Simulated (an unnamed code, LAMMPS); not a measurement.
**How settings change the result for Li+ PF6- in gamma-butyrolactone and ethyl methyl carbonate and vinylene carbonate at 350 K (170 atoms)**

Aim: see how far forces, energy, pressure and gap of Li+ PF6- in gamma-butyrolactone and ethyl methyl carbonate and vinylene carbonate at 350 K (170 atoms) move when the settings change, and what each change costs. A setting counts as converged where the r.m.s. difference of forces stays under 1 % of the r.m.s. force.

Program: the unnamed code. Level of theory: Kohn-Sham DFT, PBE+D4, PAW (set soft_2), plane waves. Results are calculated unless marked as measured.

Most raw output is cut from this account.

## (1) The structure

The cell holds 170 atoms: 49 C, 35 O, 78 H, 1 P, 6 F and 1 Li. Its edges and angles: a = 12.523 Å, b = 12.523 Å, c = 12.523 Å, α = 90.0°, β = 90.0°, γ = 90.0°. 4 gamma-butyrolactone, 6 ethyl methyl carbonate, 3 vinylene carbonate, 1 Li+, 1 PF6- placed at random, at 1.17 g/cm³; overlaps pushed apart, then 10 ps at 550 K with stiff harmonic cages for PF6 and BF4 with UFF radii; Joung-Cheatham ions (J. Phys. Chem. B 112, 9020 (2008)); MMFF94 bonds, angles, torsions, charges and radii (Halgren, J. Comput. Chem. 17, 490 (1996)) in harmonic and 12-6 forms; charges of ions scaled by 0.8. Snapshot after 30 ps at 350 K and fixed volume.

Limits known from the start: The network of contacts between molecules at the start is that of the classical potential that made the cell, and needn't be the one that DFT or experiment would give. The density was typed from a rule of thumb and may lie off the real one at this temperature. Only the Γ point is sampled in the main run, in a cell whose shortest periodic width is 13 Å.

## (2) The classical run that made the cell

A classical potential supplies the starting structure, since it reaches far longer times than DFT.

This step: classical MD, stiff harmonic cages for PF6 and BF4 with UFF radii; Joung-Cheatham ions (J. Phys. Chem. B 112, 9020 (2008)); MMFF94 bonds, angles, torsions, charges and radii (Halgren, J. Comput. Chem. 17, 490 (1996)) in harmonic and 12-6 forms; charges of ions scaled by 0.8 (LAMMPS 22 Jul 2025 - Update 4).

The input, in.lmp:

```
# Li+ PF6- in gamma-butyrolactone and ethyl methyl carbonate and vinylene carbonate
units real
atom_style full
boundary p p p
bond_style harmonic
angle_style harmonic
dihedral_style opls
improper_style harmonic
special_bonds lj 0 0 0.5 coul 0 0 0.75
read_data data.lmp
neigh_modify delay 0 every 1 check yes one 4000
comm_modify cutoff 12.0
timestep 0.5
thermo_style custom step time temp pe press density
thermo_modify norm yes
# push overlapping molecules apart
pair_style soft 2.6
pair_coeff * * 0.0
variable a equal ramp(1,60)
fix ad all adapt 1 pair soft a * * v_a
velocity all create 550 492190 mom yes dist gaussian
fix lim all nve/limit 0.03
fix lan all langevin 550 550 50 492191 zero yes
thermo 1000
run 3000 post no
unfix ad
pair_style lj/cut/coul/long 9.0
pair_modify mix arithmetic tail yes
pair_coeff 1 1 0.0678 3.3680   # C
pair_coeff 2 2 0.0763 3.0430   # O
pair_coeff 3 3 0.0678 3.4070   # C
pair_coeff 4 4 0.0763 2.9870   # O
pair_coeff 5 5 0.0216 2.5400   # H
pair_coeff 6 6 0.0678 3.5860   # C
# [... 21 lines left out ...]
compute msd all msd com yes
thermo 7500
fix md all nvt temp 350 350 100
run 30000 post no
print "== T350: mean square displacement over the hold $(c_msd[4]:%.2f) A^2"
unfix md
uncompute msd
write_dump all custom T350.dump id type xs ys zs modify sort id
```

Launch:

```sh
$ lmp -in in.lmp -log none -nocite
```

The input also reads data.lmp (atoms, bonds and types; not printed here).

## (3) Plane-wave single point

This run is the reference for what follows, at a cutoff of 420 eV.

The input, input.yaml:

```yaml
crystal:
  lattice:
    - [12.523, 0.0, 0.0]
    - [0.0, 12.523, 0.0]
    - [0.0, 0.0, 12.523]
  atoms:
    - { symbol: C, position: [0.65012, 0.46756, 0.84413] }
    - { symbol: C, position: [0.63044, 0.5152, 0.94895] }
    - { symbol: O, position: [0.72452, 0.52713, 0.01695] }
    - { symbol: C, position: [0.69106, 0.54627, 0.11896] }
    - { symbol: O, position: [0.59778, 0.57343, 0.14361] }
    - { symbol: O, position: [0.77504, 0.54866, 0.18791] }
    - { symbol: C, position: [0.73892, 0.5783, 0.29283] }
    - { symbol: H, position: [0.72041, 0.50098, 0.81518] }
    - { symbol: H, position: [0.5799, 0.47907, 0.79187] }
    - { symbol: H, position: [0.66536, 0.38765, 0.86315] }
    - { symbol: H, position: [0.60211, 0.6033, 0.93805] }
    - { symbol: H, position: [0.56752, 0.4662, 0.97889] }
    - { symbol: H, position: [0.69582, 0.51606, 0.33557] }
    - { symbol: H, position: [0.81605, 0.60028, 0.33362] }
    - { symbol: H, position: [0.69671, 0.64807, 0.28916] }
    - { symbol: C, position: [0.19279, 0.80278, 0.47035] }
    - { symbol: C, position: [0.23847, 0.7779, 0.58024] }
    - { symbol: O, position: [0.31359, 0.6959, 0.57832] }
    - { symbol: C, position: [0.27744, 0.59551, 0.58333] }
    - { symbol: O, position: [0.18173, 0.56983, 0.5802] }
    - { symbol: O, position: [0.36239, 0.52618, 0.59029] }
    - { symbol: C, position: [0.32409, 0.41649, 0.59817] }
    - { symbol: H, position: [0.12094, 0.75644, 0.45371] }
    - { symbol: H, position: [0.2564, 0.77744, 0.41413] }
    - { symbol: H, position: [0.17437, 0.88206, 0.46509] }
    - { symbol: H, position: [0.28185, 0.85181, 0.60656] }
    - { symbol: H, position: [0.18393, 0.76121, 0.64189] }
    - { symbol: H, position: [0.38791, 0.36371, 0.59909] }
    - { symbol: H, position: [0.2825, 0.41421, 0.67178] }
    - { symbol: H, position: [0.28017, 0.39758, 0.5255] }
    - { symbol: C, position: [0.79512, 0.10639, 0.0114] }
    - { symbol: C, position: [0.8194, 0.07285, 0.89847] }
    [... 132 atom lines left out ...]
    - { symbol: F, position: [0.14247, 0.0986, 0.29131] }
    - { symbol: F, position: [0.11428, 0.00634, 0.13185] }
    - { symbol: F, position: [0.0477, 0.16976, 0.15351] }
    - { symbol: F, position: [0.18627, 0.15101, 0.04212] }
    - { symbol: F, position: [0.2168, 0.23204, 0.19609] }
    - { symbol: Li, position: [0.87434, 0.29842, 0.26991] }
kpoints:
  mp_grid: { grid: [1, 1, 1] }
hamiltonian:
  xc: pbe
  dispersion: d4
scf:
  occupations: { method: fixed }
output:
  forces: true
  stress: true
  populations: true
  dos:
    method: { smearing: { sigma: 0.15 } }
    de: 0.1
    projected: { site_lists: { C: [C], F: [F], H: [H], Li: [Li], O: [O] } }
  eigenvalues: true
  write_density: true
  write_potential: true
  volumetric_format: npy
  elf: true
```

Launch:

```sh
$ dft run input.yaml --threads 8 --pin off --max-ram 15872MiB --backend cpu --events-out ev --progress --plain --runs-dir out
```

Elapsed: 9.2 s, on 8 threads of AMD EPYC 9R45, shared host; peak memory 2.9 GiB.

The program notes that the exchange-correlation potential is rough where the density is thin.

Numbers from this run:

| Quantity | Value |
| --- | --- |
| free energy | -39199.7220 eV |
| free energy per atom | -230.5866 eV/atom |
| SCF cycles | 11 |
| pressure | 1.762 GPa |
| r.m.s. force component | 1.137 eV/Å |
| longest force | 6.501 eV/Å |
| Fermi energy | -0.955 eV |
| gap (highest filled to lowest empty level) | 4.057 eV |
| spilling of the projection | 0.0132 |

The r.m.s. force component of 1.1 eV/Å and the pressure of 1.8 GPa set the scale for the differences below.

## (4) K-mesh 2×2×2

Large cells are often run on few k-points; this run checks whether the reference had enough.

input.yaml, the sections that differ from step 3:

```yaml
kpoints:
  mp_grid: { grid: [2, 2, 2] }
output:
  forces: true
  stress: true
  populations: true
  dos:
    method: { smearing: { sigma: 0.1 } }
    de: 0.1
    projected: { site_lists: { C: [C], F: [F], H: [H], Li: [Li], O: [O] } }
  eigenvalues: true
# crystal, hamiltonian, scf: as in step 3
```

It took 71 s on 8 threads; peak memory 12 GiB; 7.8 min of CPU time.

The program notes that it cut back its work space to fit the memory limit.

Forces differ from the reference by 0.43 meV/Å r.m.s., 0.038 % of their size, well within a tolerance of 1 %. It took 71 s and 11 cycles; the reference's time can't be set against it, since the two runs asked for unlike analyses.

## (5) Own harder PAW set (1050 eV)

The potentials are swapped, which tests an error that a higher cutoff doesn't remove. Both sets freeze the same number of core electrons. Besides, the cutoff goes from 420 to 1050 eV.

This step: Kohn-Sham DFT, PBE+D4, PAW (dft set), plane waves (unnamed code).

input.yaml, the sections that differ from step 4:

```yaml
kpoints:
  mp_grid: { grid: [1, 1, 1] }
hamiltonian:
  xc: pbe
  dispersion: d4
  pseudopotentials: { kind: paw, source: dft }
output:
  forces: true
  stress: true
  populations: true
  dos:
    method: { smearing: { sigma: 0.08 } }
    de: 0.1
    projected: { site_lists: { C: [C], F: [F], H: [H], Li: [Li], O: [O] } }
  eigenvalues: true
# crystal, scf: as in step 4
```

Elapsed: 28 s, on 8 threads; peak memory 10 GiB.

Keys that differ from the reference: hamiltonian.pseudopotentials.kind = "paw" and hamiltonian.pseudopotentials.source = "dft".

Forces differ from the reference by 12 meV/Å r.m.s., 1.1 % of their size; the pressure by +0.023 GPa. It took 28 s and 14 cycles; the reference's time can't be set against it, since the two runs asked for unlike analyses.

## (6) Dispersion off

The dispersion term is taken out, to show its share in the forces. Such a term doesn't depend on the density, so the levels stay.

This step: Kohn-Sham DFT, PBE, PAW (set soft_2), plane waves (unnamed code).

input.yaml, as its differences from that of step 5:

```diff
@@ -11,4 +11,2 @@
   xc: pbe
-  dispersion: d4
-  pseudopotentials: { kind: paw, source: dft }
 scf:
@@ -20,3 +18,3 @@
   dos:
-    method: { smearing: { sigma: 0.08 } }
+    method: { smearing: { sigma: 0.15 } }
     de: 0.1
```

The job ended after 7.2 s (8 threads; peak memory 2.9 GiB; 52 s of CPU time).

Forces differ from the reference by 8.1 meV/Å r.m.s., 0.71 % of their size; the pressure by +0.63 GPa.

## (7) Functional BLYP+D4

BLYP pairs Becke exchange with LYP correlation, a common choice for molecules and liquids; it tends to underbind solids. Besides, the parameters of the dispersion term change with the functional.

This step: Kohn-Sham DFT, BLYP+D4, PAW (set soft_2), plane waves (unnamed code).

input.yaml, as its differences from that of step 6:

```diff
@@ -10,3 +10,4 @@
 hamiltonian:
-  xc: pbe
+  xc: blyp
+  dispersion: d4
 scf:
@@ -18,3 +19,3 @@
   dos:
-    method: { smearing: { sigma: 0.15 } }
+    method: { smearing: { sigma: 0.1 } }
     de: 0.1
```

Elapsed: 8.3 s, on 8 threads; peak memory 2.9 GiB; 60 s of CPU time.

The program notes that the dispersion model switches parameters near this geometry.

Forces differ from the reference by 139 meV/Å r.m.s., 12 % of their size; the pressure by +0.31 GPa and the gap by -0.042 eV. The program warns that the dispersion model switches parameters near this geometry, so part of the change in forces and pressure may be an artefact.

## (8) Cutoff 500 eV

The basis is enlarged, to see how much basis error the reference still holds. It goes from 420 to 500 eV.

This step: Kohn-Sham DFT, PBE+D4, PAW (set soft_2), plane waves (unnamed code).

input.yaml, the sections that differ from step 7:

```yaml
hamiltonian:
  xc: pbe
  dispersion: d4
output:
  forces: true
  stress: true
  populations: intrinsic
  dos:
    method: { smearing: { sigma: 0.08 } }
    de: 0.1
    projected: { site_lists: { C: [C], F: [F], H: [H], Li: [Li], O: [O] } }
  eigenvalues: true
basis:
  ecutwfc: "500 eV"
# crystal, kpoints, scf: as in step 7
```

Wall time 9.5 s (8 threads); peak memory 3.5 GiB.

Forces differ from the reference by 4.3 meV/Å r.m.s., 0.38 % of their size, within a tolerance of 1 %; the energy by -3.1 meV/atom.

## (9) Functional r2SCAN+D4 (500 eV)

The meta-GGA r2SCAN uses the kinetic energy density as well as the density and its gradient. Besides, the parameters of the dispersion term change with the functional and the cutoff goes from 420 to 500 eV.

This step: Kohn-Sham DFT, r2SCAN+D4, PAW (set soft_2), plane waves (unnamed code).

input.yaml, the sections that differ from step 8:

```yaml
hamiltonian:
  xc: r2scan
  dispersion: d4
output:
  forces: true
  stress: true
  populations: true
  dos:
    method: { smearing: { sigma: 0.15 } }
    de: 0.1
    projected: { site_lists: { C: [C], F: [F], H: [H], Li: [Li], O: [O] } }
  eigenvalues: true
# crystal, kpoints, scf: as in step 8
# basis: removed
```

Run time: 18 s. Hardware: 8 threads; peak memory 5.8 GiB.

Forces differ from the reference by 206 meV/Å r.m.s., 18 % of their size; the pressure by -2.0 GPa and the gap by +0.39 eV. It took 18 s and 11 cycles; the reference's time can't be set against it, since the two runs asked for unlike analyses.

## (10) All settings compared

Each row is set against the plane-wave reference (Kohn-Sham DFT, PBE+D4, PAW (set soft_2), plane waves; r.m.s. force component 1.14 eV/Å). Energies are set beside the reference only for runs with its functional, potentials and electron count. The program adds a Pulay correction for the finite basis to its stress, so pressure follows the cutoff otherwise than in a code without one. Times are for 8 threads of AMD EPYC 9R45, shared host. The reference's time includes ELF and grids, which some other runs skip.

```csv
run,"Δ force, r.m.s. (meV/Å)",share of r.m.s. force (%),Δ energy (meV/atom),Δ pressure (GPa),Δ gap (eV),cycles,time,host memory (GiB)
reference,-,-,-,-,-,11,9.2 s,2.9
k-mesh 2×2×2,0.433,0.0381,0.0057,-6.0e-4,-0.0011,11,71 s,12
own harder PAW set (1050 eV),12.0,1.06,-,0.023,0.0022,14,28 s,10
dispersion off,8.08,0.711,-,0.630,0,11,7.2 s,2.9
functional BLYP+D4 ‡,139,12.2,-,0.306,-0.042,11,8.3 s,2.9
cutoff 500 eV,4.27,0.376,-3.08,-0.0119,1.0e-4,11,9.5 s,3.5
functional r2SCAN+D4 (500 eV),206,18.1,-,-2.00,0.391,11,18 s,5.8
```

‡ The program warns that the dispersion model switches parameters near this geometry, so part of these differences may be an artefact.

(Part 1 of 2 ends here.)

[Logs are printed without paths, hosts, clocks, repeated set-up lines and the standing remarks that a program may print on its own settings, such as how far it seeks lower states.]

[Hosts, paths, dates, database ids (printed as entryN), source tags and the programs' standing remarks are cut or masked in the printed files.]

[The MMFF94 radii named for the starting cell were scaled by 0.96; in molecules described by MMFF94, hydrogen bound to N, O or S took a small fixed 12-6 site in their place.]
